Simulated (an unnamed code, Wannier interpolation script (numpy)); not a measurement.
# Strain and the Hall conductivities of Ru, part 2 of 2

Aim: follow the Hall conductivities of Ru as the cell is strained.

unnamed code; PBE, plane waves, spinors with spin–orbit coupling; Wannier interpolation.

So far, spin Hall conductivity: step 4 (Berry-phase sums) 57; step 7 (sums over the zone) 30.

### 8. Self-consistent run, the unnamed code

Level of this step: PBE plane-wave DFT on spinors with spin-orbit coupling, PAW potentials (unnamed code).

The cell is changed (volume strain +0.060, counted from the unstrained cell), and the chain is run anew.

The cell differs from the one that the last finished run ended in (a 2.651 → 2.759 Å, b 2.651 → 2.759 Å, c 4.194 → 4.366 Å).

input.yaml

```yaml
crystal:
  lattice:
    - [2.75886837, 0.0, 0.0]
    - [-1.37943419, 2.3892501, 0.0]
    - [0.0, 0.0, 4.36588014]
  atoms:
    - { symbol: Ru, position: [0.3333333333, 0.6666666667, 0.25] }
    - { symbol: Ru, position: [0.6666666667, 0.3333333333, 0.75] }
kpoints:
  mp_grid: { grid: [9, 9, 5] }
  band_path:
    path:
      - [0.0, 0.0, 0.0]
      - [0.4999999993, -3.0e-10, 0.0]
      - [0.3333333329, 0.3333333335, 0.0]
      - [0.0, 0.0, 0.0]
      - [0.0, 0.0, 0.5]
      - [0.4999999993, -3.0e-10, 0.5]
    npoints: 15
scf:
  occupations: { method: fermi_dirac, width: 0.05 }
  n_extra_bands: 22
  max_iter: 120
hamiltonian:
  xc: pbe
magnetization:
  noncollinear: true
  spin_orbit: true
output:
  write_bands: true
  eigenvalues: true
checkpoint:
  write: ck
```

Launch:

```sh
> dft run input.yaml --threads 2 --pin off --max-ram 5120MiB --backend cpu --events-out ev --progress --plain --runs-dir out
```

Numbers of over 12 decimals in the logs are rounded to 6 here.

Log:

```text
[...]
Crystal: 2 atoms, lattice volume = 28.778 Å³
Basis set: ecut = 420 eV, 573 PW (Γ)
Bands: 54, of which v1, the nominal top of the filled ones, is band 32 counted from 1 (31 counted from 0)
Symmetry: 24 space group operations + 24 with time reversal
[...]
k-points: 36 of 405
Projection manifold: j_resolved (fully-relativistic pseudo-atomic orbitals)
[...]
k-point 0: bands = [... 28 lower, 20.2631, 20.2631, 20.5792, 20.5792, 20.7202, 20.7202, 22.8931, 22.8931, ... 18 higher]
  k-point 1: bands = [... 28 lower, 20.0282, 20.0282, 21.0819, 21.0819, 21.1682, 21.1682, 21.8620, 21.8620, ... 18 higher]
  k-point 2: bands = [... 28 lower, 19.5959, 19.5959, 19.9278, 19.9278, 21.9569, 21.9569, 22.0265, 22.0265, ... 18 higher]
  k-point 35: bands = [... 28 lower, 20.6738, 20.6738, 21.1832, 21.1832, 22.9921, 22.9921, 23.0241, 23.0241, ... 18 higher]
[key lines of the parts left out:]
SCF converged after 7 iterations
Magnetization: |M| = 0.0000 μB,  M = (+0.0000, +0.0000, +0.0000) μB
Free energy (F): -11760.504909 eV
Fermi energy:    21.979895 eV
```

It took 12 s on 2 threads of Arm Neoverse V1, shared host; peak memory 0.39 GiB.

Numbers from this step:

| Property | Result |
| --- | --- |
| Fermi energy | 21.98 eV |

The run, held to time reversal, converged; its Fermi energy lies at 21.98 eV on this program's zero.

### 9. Overlaps and projections

The Wannier step is made anew for this run.

Trial orbitals: Ru 5s, Ru 5p and Ru 4d (36 spinor functions). The windows are counted from the Fermi energy of the run before: outer to 42.0 eV above it, frozen to 3.0 eV.

input.yaml, the sections that differ from step 8:

```yaml
kpoints:
  mp_grid: { grid: [9, 9, 5] }
checkpoint:
  read: ck
output:
  wannier:
    kmesh: [6, 6, 3]
    projections:
      - { species: Ru, l: s, shell: 5 }
      - { species: Ru, l: p, shell: 5 }
      - { species: Ru, l: d, shell: 4 }
    seedname: w
    disentanglement: { window: [14.1, 64.03], frozen_window: [14.1, 24.98] }
# crystal, scf, hamiltonian, magnetization: as in step 8
```

Log:

```text
[...]
Crystal: 2 atoms, lattice volume = 28.778 Å³
Basis set: ecut = 420 eV, 573 PW (Γ)
Bands: 54, of which v1, the nominal top of the filled ones, is band 32 counted from 1 (31 counted from 0)
Symmetry: 24 space group operations + 24 with time reversal
[...]
k-points: 36 of 405
Projection manifold: j_resolved (fully-relativistic pseudo-atomic orbitals)
[...]
k-point 0: bands = [... 28 lower, 20.2631, 20.2631, 20.5792, 20.5792, 20.7202, 20.7202, 22.8930, 22.8930, ... 18 higher]
  k-point 1: bands = [... 28 lower, 20.0282, 20.0282, 21.0819, 21.0819, 21.1681, 21.1681, 21.8620, 21.8620, ... 18 higher]
  k-point 2: bands = [... 28 lower, 19.5959, 19.5959, 19.9278, 19.9278, 21.9569, 21.9569, 22.0264, 22.0264, ... 18 higher]
  k-point 35: bands = [... 28 lower, 20.6738, 20.6738, 21.1832, 21.1832, 22.9921, 22.9921, 23.0240, 23.0240, ... 18 higher]
[key lines of the parts left out:]
SCF converged after 3 iterations
Magnetization: |M| = 0.0000 μB,  M = (+0.0000, +0.0000, +0.0000) μB
Free energy (F): -11760.504909 eV
Fermi energy:    21.979863 eV
```

The job ended after 37 s (2 threads; peak memory 0.84 GiB; 69 s of CPU time).

The run wrote the overlaps, projections and energies for the next step.

### 10. Sums over the zone

The script again builds its own model from the overlaps and sums it.

berry.in

```
seed = w
model = projections
fermi_energy = 21.97989
temperature = 300
threads = 2
electrons = 16
meshes = 24 24 12  48 48 24  66 66 33
reduce_mesh = true
outer_window = 14.1 63.04
frozen_window = 14.1 24.98
subspace_iterations = 15
spread_steps = 150
start = atomic
l_leaves_out = 3 4  # p shells of the metals
broadening = 0.1
bands_file = bands.tsv
path = 0 0 0  0.5 -3e-10 0  0.33333333 0.33333333 0  0 0 0  0 0 0.5  0.5 -3e-10 0.5
check_window = 1.5
```

Launch:

```sh
> python berry.py berry.in
```

Log:

```text
Wannier interpolation of Berry-phase quantities

 bands 88, functions 36, k-points 108 (6 6 3), neighbours 8
 states in the outer window: 64 to 70; frozen: 20 to 24
 subspace: Omega_I = 30.1352 A^2 after 15 iterations; least singular value of the projections 3.83e-02; spread descent 150 steps; share on the trial orbitals 0.9885
 total spread 39.5174 A^2
   n      centre (A)                     spread (A^2)
   1    0.6278    1.9992    0.8750     1.2679
   2    0.6132    2.0171    0.8893     1.2649
   3    0.7504    0.3923    3.0550     1.2679
   4    0.7513    0.3924    3.0541     1.2680
   5   -0.0086    1.9221    1.5919     1.2236
   6   -0.0139    1.9192    1.5860     1.2347
[...]
sums are averaged over 48 operations of the point group (24 with time reversal)
 Fermi level of the model for 16 electrons at 300 K: 21.9053 eV (-75 meV from the typed one)

 bands on the path within 1.5 eV of the Fermi level: miss against the run's own, r.m.s. 23.4 meV, largest 155 meV (1222 levels)
 model ready after 38 s

 anomalous Hall conductivity at the Fermi level (S/cm)
   mesh            T = 0: yz          zx          xy    |  T: yz          zx          xy       seconds   points summed
   24   24   12          0.0         0.0         0.0  |         0.0         0.0         0.0      14.7      6912
   48   48   24          0.0         0.0         0.0  |         0.0         0.0         0.0       9.7      5400
   66   66   33          0.0         0.0         0.0  |         0.0         0.0         0.0      17.6     10368
 mesh 24 24 12: spin Hall z:xy x:yz y:zx      14.7      95.3      67.8; orbital    4446.6    5324.8    4005.0; Nernst   0.000   0.000   0.000
 mesh 48 48 24: spin Hall z:xy x:yz y:zx      99.7     139.4     174.3; orbital    4375.2    5288.6    4016.7; Nernst   0.000   0.000   0.000
 mesh 66 66 33: spin Hall z:xy x:yz y:zx      55.3     109.3     120.1; orbital    4416.0    5328.9    4007.4; Nernst   0.000   0.000   0.000
 largest part removed by the averaging on the shifted mesh 24 24 12 (noise of model and mesh): ahc 6, shc 84, ohc 87

 at the Fermi level, T = 300 K: states below 16.001, density of states 1.818 /eV a cell
[...]
plasma energies xx yy zz (eV):    7.872    7.872    8.952
[...]
spin Hall conductivity ((hbar/e) S/cm); rows current, columns field
   x         0.0        0.0        0.0
             0.0        0.0      109.3
             0.0     -120.1        0.0
   y         0.0        0.0     -109.3
             0.0        0.0        0.0
           120.1        0.0        0.0
   z         0.0       55.3        0.0
           -55.3        0.0        0.0
             0.0        0.0        0.0
 orbital (atom-centred) Hall conductivity ((hbar/e) S/cm); rows current, columns field
   x         0.0        0.0        0.0
             0.0        0.0     5328.9
             0.0    -4007.4        0.0
   y         0.0        0.0    -5328.9
             0.0        0.0        0.0
          4007.4        0.0        0.0
   z         0.0     4416.0        0.0
         -4416.0        0.0        0.0
             0.0        0.0        0.0
[...]
done after 80 s
```

It took 80 s on 2 threads; peak memory 0.55 GiB; 2.1 min of CPU time.

Counting electrons on the dense mesh moves the Fermi energy by -75 meV from the typed one; the mesh and smearing of the self-consistent run and the miss of the model all enter. All sums of the script use the moved value.

The model follows the run's bands within 1.5 eV of the Fermi energy to 23 meV r.m.s. and 155 meV at worst, inside the 50 and 400 meV that were set as limits.

On the meshes from coarse to fine the spin Hall component z:xy at 300 K reads 15, 100 and 55 (hbar/e) S/cm. The last step changes it by about 80 %, so the sum is not converged.

### 11. The runs together

```
                 run  spin Hall conductivity ((hbar/e) S/cm)  miss along the path near the Fermi energy, r.m.s. (eV)  core-minutes
          unstrained                                      57                                                  0.0197           4.4
volume strain -0.060                                      30                                                  0.0208           5.6
volume strain +0.060                                      55                                                  0.0234           4.3
```

The runs together, line y:zx. Spin Hall conductivity, y:zx against shift of the Fermi energy, zero at the neutral filling; values in (hbar/e) S/cm:

```
shift of the Fermi energy (eV)  unstrained  volume strain -0.060  volume strain +0.060
                         -1.50        -243                  -311                  -201
                         -1.35        -365                  -191                  -261
                         -1.20        -130                 -44.5                  -304
                         -1.05       -50.9                  -103                 -10.3
                         -0.95          23                  31.2                   0.4
                         -0.80         299                   295                   317
                         -0.65         311                   320                   313
                         -0.50         300                   198                   374
                         -0.35         119                    68                   208
                         -0.20         114                  97.7                   178
                         -0.05         116                   121                   145
                          0.00         124                   118                   120
                          0.05         144                   143                   154
                          0.20         165                   152                   165
                          0.35         200                   169                   203
                          0.50         232                   200                   311
                          0.65         438                   352                   537
                          0.80         507                   517                   563
                          0.95         526                   554                   683
                          1.05         614                   524                   718
                          1.20         699                   678                   960
                          1.35         913                   687                  1388
                          1.50        1313                   872                  1569
```

The three components z:xy, x:yz and y:zx, in (ħ/e) S/cm:

```
                 run  z:xy  x:yz  y:zx
          unstrained    57    88   124
volume strain -0.060    30   102   118
volume strain +0.060    55   109   120
```

### 12. What came out

```json
{
 "spin Hall conductivity z:xy, unstrained": "57 (hbar/e) S/cm, in doubt",
 "spin Hall conductivity z:xy, volume strain -0.060": "30 (hbar/e) S/cm, in doubt",
 "spin Hall conductivity z:xy, volume strain +0.060": "55 (hbar/e) S/cm, in doubt"
}
```

What this shows: The component that moves most, z:xy, spans 30 to 57 (ħ/e) S/cm over the 3 runs whose values stand. Atoms moved with the cell and were not relaxed. In doubt for unstrained: the spin Hall value (not converged in the mesh; on the coarsest mesh the averaging over the point group removed a part that isn't small against it). In doubt for volume strain -0.060: the spin Hall value (not converged in the mesh; on the coarsest mesh the averaging over the point group removed a part that isn't small against it). In doubt for volume strain +0.060: the spin Hall value (not converged in the mesh; on the coarsest mesh the averaging over the point group removed a part that isn't small against it). The key l_leaves_out is set in some of the runs alone, so the orbital Hall values in their logs rest on different operators. Some of the Wannier steps also ran the program's own minimisation, which adds to their cost and isn't used in the sums. Only the intrinsic part is computed; wherever there are carriers, scattering adds side-jump and skew parts of either sign.

[Logs and program files are shortened in this print: banners, set-up blocks, solver, clock and traceback lines can be left out without a mark of their own.]

[Logs are printed without paths, hosts, clocks, repeated set-up lines and the standing remarks that a program may print on its own settings, such as how far it seeks lower states.]

[Hosts, paths, dates, database ids (printed as entryN), source tags and the programs' standing remarks are cut or masked in the printed files.]

[Where a cell is said to come from a database of computed structures, the database is the Materials Project.]

[Lattice constants of own cells that a recipe calls measured were typed without a cited source.]
